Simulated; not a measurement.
# H_N in GaN (P6_3mc), charge 0

Aim: the structure, spin and electronic states of H_N in GaN (P6_3mc) with charge 0. The model is a cell of 72 host atoms with 1 N taken out and 1 H put in.

Main program and level: unnamed code; plane-wave PAW DFT, r2SCAN and PBEsol; relaxation and single points of a defect supercell.

## Step 1: Starting point

The cell holds 72 atoms: 36 Ga, 35 N and 1 H. Its edges and angles: a = 9.550 Å, b = 9.550 Å, c = 10.368 Å, α = 90.0°, β = 90.0°, γ = 120.0°. It derives from GaN (space group P6_3mc). Nearest the centre at fractional (0.556, 0.444, 0.438): H35 at 0.00 Å, Ga26 at 1.95 Å, Ga58 at 1.95 Å, Ga34 at 1.95 Å, Ga33 at 1.95 Å, N28 at 3.18 Å, N32 at 3.18 Å, N60 at 3.18 Å.

Structure file:

```xyz
72
Lattice="9.5498 0.0000 0.0000 -4.7749 8.2704 0.0000 0.0000 0.0000 10.3677" Properties=species:S:1:pos:R:3 pbc="T T T"
Ga    1.5916    0.9189    2.5873
Ga    0.0000    1.8379    5.1792
N     1.5916    0.9189    4.5405
N     0.0000    1.8379    1.9486
Ga    1.5916    0.9189    7.7711
Ga    0.0000    1.8379   10.3630
N     1.5916    0.9189    9.7243
N     0.0000    1.8379    7.1324
Ga    0.0000    3.6757    2.5873
Ga   -1.5916    4.5947    5.1792
N     0.0000    3.6757    4.5405
N    -1.5916    4.5947    1.9486
Ga    0.0000    3.6757    7.7711
Ga   -1.5916    4.5947   10.3630
N     0.0000    3.6757    9.7243
N    -1.5916    4.5947    7.1324
Ga   -1.5916    6.4325    2.5873
Ga   -3.1833    7.3515    5.1792
N    -1.5916    6.4325    4.5405
N    -3.1833    7.3515    1.9486
Ga   -1.5916    6.4325    7.7711
Ga   -3.1833    7.3515   10.3630
N    -1.5916    6.4325    9.7243
N    -3.1833    7.3515    7.1324
Ga    4.7749    0.9189    2.5873
Ga    3.1833    1.8379    5.1792
N     4.7749    0.9189    4.5405
N     3.1833    1.8379    1.9486
Ga    4.7749    0.9189    7.7711
Ga    3.1833    1.8379   10.3630
N     4.7749    0.9189    9.7243
N     3.1833    1.8379    7.1324
Ga    3.1833    3.6757    2.5873
Ga    1.5916    4.5947    5.1792
H     3.1833    3.6757    4.5405
N     1.5916    4.5947    1.9486
Ga    3.1833    3.6757    7.7711
Ga    1.5916    4.5947   10.3630
N     3.1833    3.6757    9.7243
N     1.5916    4.5947    7.1324
Ga    1.5916    6.4325    2.5873
Ga    0.0000    7.3515    5.1792
N     1.5916    6.4325    4.5405
N     0.0000    7.3515    1.9486
Ga    1.5916    6.4325    7.7711
Ga    0.0000    7.3515   10.3630
N     1.5916    6.4325    9.7243
N     0.0000    7.3515    7.1324
Ga    7.9582    0.9189    2.5873
Ga    6.3665    1.8379    5.1792
N     7.9582    0.9189    4.5405
N     6.3665    1.8379    1.9486
Ga    7.9582    0.9189    7.7711
Ga    6.3665    1.8379   10.3630
N     7.9582    0.9189    9.7243
N     6.3665    1.8379    7.1324
Ga    6.3665    3.6757    2.5873
Ga    4.7749    4.5947    5.1792
N     6.3665    3.6757    4.5405
N     4.7749    4.5947    1.9486
Ga    6.3665    3.6757    7.7711
Ga    4.7749    4.5947   10.3630
N     6.3665    3.6757    9.7243
N     4.7749    4.5947    7.1324
Ga    4.7749    6.4325    2.5873
Ga    3.1833    7.3515    5.1792
N     4.7749    6.4325    4.5405
N     3.1833    7.3515    1.9486
Ga    4.7749    6.4325    7.7711
Ga    3.1833    7.3515   10.3630
N     4.7749    6.4325    9.7243
N     3.1833    7.3515    7.1324
```

Known beforehand: the electronic dielectric constant, (5.83, 5.83, 6.02), and the static one, (10.10, 10.10, 11.19), computed on the host (DFPT, PBEsol, on the r2SCAN cell), and a cell off the functional's own equilibrium shifts the ionic part.

The cell's shortest repeat is 9.5 Å.

## Step 2: Relaxation, r2SCAN

Random displacements of about 0.05 Å break the site symmetry at the start, so that the relaxation can reach a distorted minimum if there is one. Forces are taken at one point at (¼, ¼, ¼).

Contents of q0.relax/input.yaml:

```yaml
crystal:
  lattice:
    - [3.18327254, 0.0, 0.0]
    - [-1.59163627, 2.75679489, 0.0]
    - [0.0, 0.0, 5.18383161]
  atoms:
    - { symbol: Ga, position: [0.66666667, 0.33333333, 0.49910624] }
    - { symbol: Ga, position: [0.33333333, 0.66666667, 0.99910624] }
    - { symbol: "N", position: [0.66666667, 0.33333333, 0.87589376] }
    - { symbol: "N", position: [0.33333333, 0.66666667, 0.37589376] }
  supercell: [3, 3, 2]
  defects: [{ substitution: { at: 34, symbol: H } }]
basis:
  ecutwfc: 500
  xc_grid: 2
hamiltonian:
  xc: r2scan
  pseudopotentials: { kind: paw, paw: { folder: soft_1 } }
kpoints:
  mp_grid: { grid: [1, 1, 1], shift: [0.25, 0.25, 0.25] }
scf:
  occupations: { method: fixed }
  max_iter: 80
output:
  forces: true
  charged_corrections: { epsilon: [5.83, 5.83, 6.02], static_epsilon: [10.1, 10.1, 11.19] }
relax:
  f_tol: 0.02
  max_steps: 80
  random_displacement: { amplitude: 0.05, seed: 1447 }
checkpoint:
  write: "../q0.relax.run"
  compress: false
  write_wavefunctions: true
  write_every: 100000
```

The run is started by

```bash
$ dft run input.yaml --threads 4 --pin off --max-ram 15073MiB --backend cpu --events-out ev --progress --plain --runs-dir out
```

Numbers of over 12 decimals in the logs are rounded to 6 here.

Log:

```text
[... repeated set-up lines and file paths are left out, and long positions are rounded to six places ...]
Engine: dft, aarch64-unknown-linux-gnu
Pseudopotentials: kind: paw
Pseudopotential: Ga, paw, valence charge 13, recommended cutoff 500 eV (meta_gga), soft_1/Ga.paw
Pseudopotential: N, paw, valence charge 5, recommended cutoff 500 eV (meta_gga), soft_1/N.paw
Pseudopotential: H, paw, valence charge 1, recommended cutoff 500 eV (meta_gga), soft_1/H.paw
Functional definition: r2SCAN
  parameter k0 = 0.174
  parameter k1 = 0.065
  parameter a1 = 4.9479
  exchange = r2scan_x(k0 = k0, k1 = k1, a1 = a1)
  correlation = r2scan_c
Crystal: 72 atoms, lattice volume = 818.845 Å³
Basis set: ecut = 500 eV, 20899 PW (Γ), exchange–correlation on 144×144×160 points (8 copies of the dense FFT grid, shifted against one another)
Bands: 394, of which v1, the nominal top of the filled ones, is band 322 counted from 1 (321 counted from 0)
Symmetry: 1 space group operations
k-points: 1
Non-local potential: Ga, projectors of the file, l = 0: 2, l = 1: 2, l = 2: 3, l = 3: 1
Non-local potential: N, projectors of the file, l = 0: 2, l = 1: 2, l = 2: 1
Non-local potential: H, projectors of the file, l = 0: 2, l = 1: 1
PAW form: soft (Blöchl's): semilocal exchange-correlation on the pseudo side does not see the compensation charge
PAW frozen core: Ga, regenerated for the run's functional (the file was generated under x = pbe(κ = 0.804, μ = 0.219515), c = pbe(β = 0.066725))
PAW frozen core: N, regenerated for the run's functional (the file was generated under x = pbe(κ = 0.804, μ = 0.219515), c = pbe(β = 0.066725))
PAW one-centre angular grid: Ga, 590 points (default); XC on 160 Gauss nodes
PAW one-centre angular grid: N, 302 points (default); XC on 160 Gauss nodes
PAW one-centre angular grid: H, 302 points (default); XC on 160 Gauss nodes
Initial density: superposition of atomic densities (chi_scale 0.1, normalization cell, long waves kept (reshape's long-wave potential 0.28 eV rms))
Initial wavefunctions: pseudopotential atomic-orbital guess
Functional: x = r2scan, c = r2scan; τ floored in thin density (d = 2e-4 eV/Å³)
SCF iter   1: F=—  HF=-149991.265676 eV  |F-HF|=—  |Δ(HF+E_count)|=         —  Δρ=1.13e-1  dr2=8.49e1  dr2_τ=9.74e0  ethr=3.10e-3  ⟨swp⟩=4.0  Hψ=1033  notcnv=0  defer=67
preconditioner: auto → Resta (q_TF=auto, 2.621 Å⁻¹)  ε∞=4.4  [insulator: Δε(μ)=0.252 eV  Ē_g=17.810 eV  n_scr=236 (ndim 8)  ℏωp=32.9 eV  f_vac=0.000  ε∞_Penn≈4.4]
SCF iter   2: F=—  HF=-149973.917958 eV  |F-HF|=—  |Δ(HF+E_count)|=    1.73e1  Δρ=5.07e-2  dr2=1.23e1  dr2_τ=1.26e0  ethr=3.10e-3  ⟨swp⟩=2.0  Hψ=760  notcnv=0  defer=69
SCF iter   3: F=—  HF=-149975.045649 eV  |F-HF|=—  |Δ(HF+E_count)|=    1.13e0  Δρ=1.75e-2  dr2=1.97e0  dr2_τ=1.40e-1  ethr=1.90e-3  ⟨swp⟩=2.0  Hψ=439  notcnv=0  defer=70
SCF iter   4: F=—  HF=-149974.953980 eV  |F-HF|=—  |Δ(HF+E_count)|=   9.17e-2  Δρ=4.04e-3  dr2=1.37e-1  dr2_τ=5.94e-3  ethr=3.05e-4  ⟨swp⟩=2.0  Hψ=539  notcnv=0  defer=70
SCF iter   5: F=—  HF=-149975.010413 eV  |F-HF|=—  |Δ(HF+E_count)|=   5.64e-2  Δρ=4.14e-3  dr2=2.31e-1  dr2_τ=6.57e-3  ethr=2.13e-5  ⟨swp⟩=3.0  Hψ=653  notcnv=0  defer=70
SCF iter   6: F=—  HF=-149974.988856 eV  |F-HF|=—  |Δ(HF+E_count)|=   2.16e-2  Δρ=1.20e-3  dr2=1.75e-2  dr2_τ=7.10e-4  ethr=2.13e-5  ⟨swp⟩=3.0  Hψ=621  notcnv=0  defer=70
SCF iter   7: F=—  HF=-149974.985745 eV  |F-HF|=—  |Δ(HF+E_count)|=   3.11e-3  Δρ=4.17e-4  dr2=2.54e-3  dr2_τ=7.19e-5  ethr=2.72e-6  ⟨swp⟩=2.0  Hψ=644  notcnv=0  defer=70
SCF iter   8: F=—  HF=-149974.986113 eV  |F-HF|=—  |Δ(HF+E_count)|=   3.67e-4  Δρ=1.76e-4  dr2=3.77e-4  dr2_τ=2.01e-5  ethr=3.94e-7  ⟨swp⟩=2.0  Hψ=683  notcnv=0  defer=65
SCF iter   9: F=—  HF=-149974.986171 eV  |F-HF|=—  |Δ(HF+E_count)|=   5.89e-5  Δρ=1.43e-4  dr2=3.09e-4  dr2_τ=1.17e-5  ethr=5.86e-8  ⟨swp⟩=2.0  Hψ=652  notcnv=0  defer=65
SCF iter  10: F=—  HF=-149974.986156 eV  |F-HF|=—  |Δ(HF+E_count)|=   1.53e-5  Δρ=6.93e-5  dr2=5.50e-5  dr2_τ=1.17e-6  ethr=4.80e-8  ⟨swp⟩=2.0  Hψ=331  notcnv=0  defer=66
SCF iter  11: F=-149974.986148 eV  HF=-149974.986152 eV  |F-HF|=4.13e-6  |Δ(HF+E_count)|=   3.73e-6  Δρ=2.45e-5  dr2=7.94e-6  dr2_τ=2.29e-7  ethr=1.55e-9  ⟨swp⟩=2.0  Hψ=1332  notcnv=0
SCF 1 converged in 11 iterations: F = -149974.986148 eV  dr2 = 7.94e-6
  greatest PAW one-centre occupation: 0.994 electrons in one spin orbital (limit 2), on the Ga atom at site 32 (counted from 0), in its partial waves of l = 2
relax step   1: F+E_penalty+E_count = -149974.98614832 eV  Δ(F+E_penalty+E_count) = +0.000e0 eV  max|allowed force component| = 1.650e0 eV/Å  Δτ_max = 0.0000 Å  (11 SCF iters, dr2 threshold 1.00e-5 eV, accepted)
[... the SCF cycles and remarks between the steps are left out from here to the last step ...]
relax step   2: F+E_penalty+E_count = -149976.48911990 eV  Δ(F+E_penalty+E_count) = -1.503e0 eV  max|allowed force component| = 7.499e-1 eV/Å  Δτ_max = 0.1278 Å  (7 SCF iters, dr2 threshold 1.00e-4 eV, accepted)
relax step   3: F+E_penalty+E_count = -149977.14366865 eV  Δ(F+E_penalty+E_count) = -6.545e-1 eV  max|allowed force component| = 7.766e-1 eV/Å  Δτ_max = 0.1901 Å  (7 SCF iters, dr2 threshold 3.51e-5 eV, accepted)
relax step   4: F+E_penalty+E_count = -149977.52192069 eV  Δ(F+E_penalty+E_count) = -3.783e-1 eV  max|allowed force component| = 8.800e-1 eV/Å  Δτ_max = 0.1951 Å  (5 SCF iters, dr2 threshold 1.00e-4 eV, accepted)
relax step   5: F+E_penalty+E_count = -149977.90117662 eV  Δ(F+E_penalty+E_count) = -3.793e-1 eV  max|allowed force component| = 7.999e-1 eV/Å  Δτ_max = 0.1952 Å  (5 SCF iters, dr2 threshold 1.00e-4 eV, accepted)
relax step   6: F+E_penalty+E_count = -149978.16939216 eV  Δ(F+E_penalty+E_count) = -2.682e-1 eV  max|allowed force component| = 5.152e-1 eV/Å  Δτ_max = 0.1951 Å  (5 SCF iters, dr2 threshold 1.00e-4 eV, accepted)
relax step   7: F+E_penalty+E_count = -149978.31039117 eV  Δ(F+E_penalty+E_count) = -1.410e-1 eV  max|allowed force component| = 2.625e-1 eV/Å  Δτ_max = 0.1949 Å  (5 SCF iters, dr2 threshold 1.00e-4 eV, accepted)
relax step   8: F+E_penalty+E_count = -149978.36228352 eV  Δ(F+E_penalty+E_count) = -5.189e-2 eV  max|allowed force component| = 1.347e-1 eV/Å  Δτ_max = 0.2000 Å  (7 SCF iters, dr2 threshold 1.79e-5 eV, accepted)
relax step   9: F+E_penalty+E_count = -149978.34869293 eV  Δ(F+E_penalty+E_count) = +1.359e-2 eV  max|allowed force component| = 1.809e-1 eV/Å  Δτ_max = 0.0886 Å  (7 SCF iters, dr2 threshold 4.70e-6 eV, rejected (line search))
relax step  10: F+E_penalty+E_count = -149978.37027229 eV  Δ(F+E_penalty+E_count) = -7.989e-3 eV  max|allowed force component| = 4.305e-2 eV/Å  Δτ_max = 0.0301 Å  (8 SCF iters, accepted)
relax step  11: F+E_penalty+E_count = -149978.37105972 eV  Δ(F+E_penalty+E_count) = -7.874e-4 eV  max|allowed force component| = 3.593e-2 eV/Å  Δτ_max = 0.0085 Å  (6 SCF iters, accepted)
SCF iter   1: F=—  HF=-149978.370532 eV  |F-HF|=—  |Δ(HF+E_count)|=         —  Δρ=2.58e-4  dr2=2.49e-4  dr2_τ=3.14e-4  ethr=4.51e-7  ⟨swp⟩=4.0  Hψ=891  notcnv=0  defer=70
SCF iter   2: F=—  HF=-149978.370726 eV  |F-HF|=—  |Δ(HF+E_count)|=   1.94e-4  Δρ=1.36e-4  dr2=6.68e-5  dr2_τ=9.10e-7  ethr=3.87e-8  ⟨swp⟩=2.0  Hψ=750  notcnv=0  defer=64
SCF iter   3: F=—  HF=-149978.371232 eV  |F-HF|=—  |Δ(HF+E_count)|=   5.06e-4  Δρ=2.17e-5  dr2=3.71e-6  dr2_τ=3.80e-7  ethr=1.04e-8  ⟨swp⟩=2.0  Hψ=620  notcnv=0  defer=64
SCF iter   4: F=—  HF=-149978.371232 eV  |F-HF|=—  |Δ(HF+E_count)|=   3.04e-7  Δρ=1.04e-5  dr2=6.97e-7  dr2_τ=1.06e-7  ethr=5.76e-10  ⟨swp⟩=2.0  Hψ=652  notcnv=0  defer=64
SCF iter   5: F=-149978.371232 eV  HF=-149978.371232 eV  |F-HF|=1.48e-9  |Δ(HF+E_count)|=   1.34e-7  Δρ=3.34e-6  dr2=7.80e-8  dr2_τ=2.11e-9  ethr=1.55e-11  ⟨swp⟩=2.0  Hψ=1370  notcnv=0
SCF 12 converged in 5 iterations: F = -149978.371232 eV  dr2 = 7.80e-8
relax step  12: F+E_penalty+E_count = -149978.37123169 eV  Δ(F+E_penalty+E_count) = -1.720e-4 eV  max|allowed force component| = 6.198e-3 eV/Å  Δτ_max = 0.0058 Å  (5 SCF iters, accepted)
NSCF: frozen V_eff on 1 k-points
the band table was solved once a step of the walk had ended and its energy, with any forces and stress, was formed, with the checks that follow a solve (1478 applications of the Hamiltonian). They found nothing against the state; [...]
iter 1 solved again at ethr=1.21e-11 eV; its pass at ethr=3.10e-3 eV (dr2=7.79e-8 eV) is discarded
SCF iter   1: F=—  HF=-149978.371232 eV  |F-HF|=—  |Δ(HF+E_count)|=         —  Δρ=3.34e-6  dr2=7.80e-8  dr2_τ=2.11e-9  ethr=1.21e-11  ⟨swp⟩=1.0  Hψ=1097  notcnv=0
SCF iter   2: F=-149978.371232 eV  HF=-149978.371232 eV  |F-HF|=7.16e-9  |Δ(HF+E_count)|=   6.96e-9  Δρ=2.05e-6  dr2=3.26e-8  dr2_τ=4.98e-10  ethr=1.21e-11  ⟨swp⟩=3.0  Hψ=1042  notcnv=0
SCF 13 converged in 2 iterations: F = -149978.371232 eV  dr2 = 3.26e-8
NSCF: frozen V_eff on 1 k-points
the band table was solved once a step of the walk had ended and its energy, with any forces and stress, was formed, with the checks that follow a solve (1103 applications of the Hamiltonian). They found nothing against the state; [...]
SCF converged after 2 iterations
Free energy (F): -149978.371232 eV
Harris-Foulkes:  -149978.371232 eV  (|F-HF|=7.16e-9)
Internal energy: -149978.371232 eV  (E = F + TS)
E sigma→0 (E₀):  -149978.371232 eV
Fermi energy:    10.300400 eV
--- Per-component energies (eV) ---
  E_band       = -603.908190
  E_kinetic    = 8540.483405
  E_local      = -51101.147060  (includes V_loc(G=0)·N_el)
  E_nonlocal   = -1948.450079
  E_hartree    = 32423.405759
  E_xc         = -4122.106666
  E_vxc        = -4971.836337  (∫ρ·V_xc dr)
  E_paw        = -76953.150048  (= ΣΔE_a)
  E_vpaw       = -16240.519855  (= ΣTr[D̂ρ^β])
  E_aug_tail   = 0.000789  (compensation charges beyond the density's cutoff)
  E_vtau       = 270.749882  (kinetic-family band-sum trace: ∫τ·v_τ [+ j·A + Jᵃ·Aᵃ] dr)
  E_ewald      = -56792.862212
  E_core_change = -24.545120  (= ΣΔE_core)
  E_smearing   = -0.000000  (= −TS)
  E_closure    = -0.000000  (closes the sum)
  Σ components = -149978.371232   (vs F -149978.371232, Δ=0.00e0)
--- Forces (eV/Å), atoms counted from 1 ---
  atom   1  Ga     0.00158974     0.00010773    -0.00222222
  atom   2  Ga     0.00002505     0.00209996     0.00169324
  [... 23 atoms left out ...]
  atom  26  Ga     0.00101590    -0.00109094    -0.00098361
  [... 1 atom left out ...]
  atom  28  N      0.00012651     0.00076048     0.00103357
  [... 3 atoms left out ...]
  atom  32  N     -0.00378720     0.00295834    -0.00361320
  atom  33  Ga     0.00423523    -0.00015010    -0.00612742
  atom  34  Ga    -0.00326339    -0.00023487    -0.00030947
  atom  35  H     -0.00072645    -0.00502237     0.00239354
  atom  36  N     -0.00015216     0.00029083     0.00204059
  [... 21 atoms left out ...]
  atom  58  Ga     0.00478277    -0.00026632    -0.00548207
  [... 1 atom left out ...]
  atom  60  N      0.00018419     0.00064774     0.00062354
  [... 3 atoms left out ...]
  atom  64  N     -0.00044422     0.00167805    -0.00303300
  [... 8 atoms left out ...]
  max |Σ_I F_I| component: 1.44e-3 eV/Å
--- Band table (eV) ---
  k-point 0: bands = ["-7.2027", "-7.0138", "-6.9848", "-6.8905", [... 386 left out ...] "18.4926", "18.6565", "18.7589", "18.9111"]
--- Relaxed structure (12 steps of the walk, 11 accepted, 0 SCFs on fresh bases) ---
  F+E_penalty+E_count = -149978.37123169 eV   max|allowed force component| = 6.198e-3 eV/Å
  atoms:
    - { symbol: Ga, position: [0.227405, 0.114515, 0.249023] }
    - { symbol: Ga, position: [0.108256, 0.220118, 0.498586] }
    [... 23 atoms left out ...]
    - { symbol: Ga, position: [0.424588, 0.202365, 0.509661] }
    [... 1 atom left out ...]
    - { symbol: N, position: [0.452843, 0.233018, 0.193354] }
    [... 3 atoms left out ...]
    - { symbol: N, position: [0.442103, 0.215937, 0.694106] }
    - { symbol: Ga, position: [0.580838, 0.460313, 0.261877] }
    - { symbol: Ga, position: [0.431809, 0.554654, 0.505210] }
    - { symbol: H, position: [0.438857, 0.379655, 0.496025] }
    - { symbol: N, position: [0.452189, 0.555647, 0.190735] }
    [... 21 atoms left out ...]
    - { symbol: Ga, position: [0.763515, 0.551024, 0.475617] }
    [... 1 atom left out ...]
    - { symbol: N, position: [0.793580, 0.563685, 0.178836] }
    [... 3 atoms left out ...]
    - { symbol: N, position: [0.771628, 0.551796, 0.674982] }
    [... 8 atoms left out ...]
```

The job ended after 5.4 min (4 threads of Arm Neoverse V2, shared host; peak memory 2.8 GiB).

Relaxation path:

| step | energy less that of the first step (eV) | largest force component (eV/Å) |
| --- | --- | --- |
| 1 | 0.0000 | 1.6503 |
| 2 | -1.5030 | 0.7499 |
| 3 | -2.1575 | 0.7766 |
| 4 | -2.5358 | 0.8800 |
| 5 | -2.9150 | 0.7999 |
| 6 | -3.1832 | 0.5152 |
| 7 | -3.3242 | 0.2625 |
| 8 | -3.3761 | 0.1347 |
| 9 | -3.3625 | 0.1809 |
| 10 | -3.3841 | 0.0430 |
| 11 | -3.3849 | 0.0359 |
| 12 | -3.3851 | 0.0062 |

Relaxation step 9 was tried and not accepted.

The atoms that moved most (Å, from the sites as typed, ahead of the random displacement, the mean shift of all atoms taken out):

| atom | dx | dy | dz | length |
| --- | --- | --- | --- | --- |
| H35 | -0.802 | -0.532 | 0.604 | 1.136 |
| Ga58 | -0.111 | -0.033 | -0.247 | 0.273 |
| Ga33 | 0.169 | 0.135 | 0.129 | 0.252 |
| Ga26 | -0.092 | -0.160 | 0.106 | 0.213 |
| N60 | 0.115 | 0.071 | -0.093 | 0.164 |
| N64 | -0.038 | -0.027 | -0.133 | 0.141 |
| Ga34 | -0.113 | -0.003 | 0.060 | 0.128 |
| N28 | 0.032 | 0.093 | 0.058 | 0.114 |

The largest force component ends at 0.0062 eV/Å, within the tolerance of 0.02 eV/Å. The energy fell by 3.39 eV, counted from the randomly displaced start.

Neighbours of H35 at the end:

| atom | distance (Å) |
| --- | --- |
| Ga26 | 1.635 |
| Ga34 | 1.709 |
| N3 | 2.518 |
| N11 | 2.555 |
| N32 | 2.591 |
| N40 | 2.615 |
| Ga58 | 2.695 |
| Ga33 | 2.698 |
| Ga2 | 2.735 |

(Continued in part 2 of 2.)

[Logs are printed without paths, hosts, clocks, repeated set-up lines and the standing remarks that a program may print on its own settings, such as how far it seeks lower states.]

[Hosts, paths, dates, database ids (printed as entryN), source tags and the programs' standing remarks are cut or masked in the printed files.]

[A defect's name tells the site on which it was built; relaxed atoms can leave that site.]

[For some hosts the program warned that the k-mesh of the response run may be too coarse for force constants and the static dielectric constant; such warnings are not shown here.]
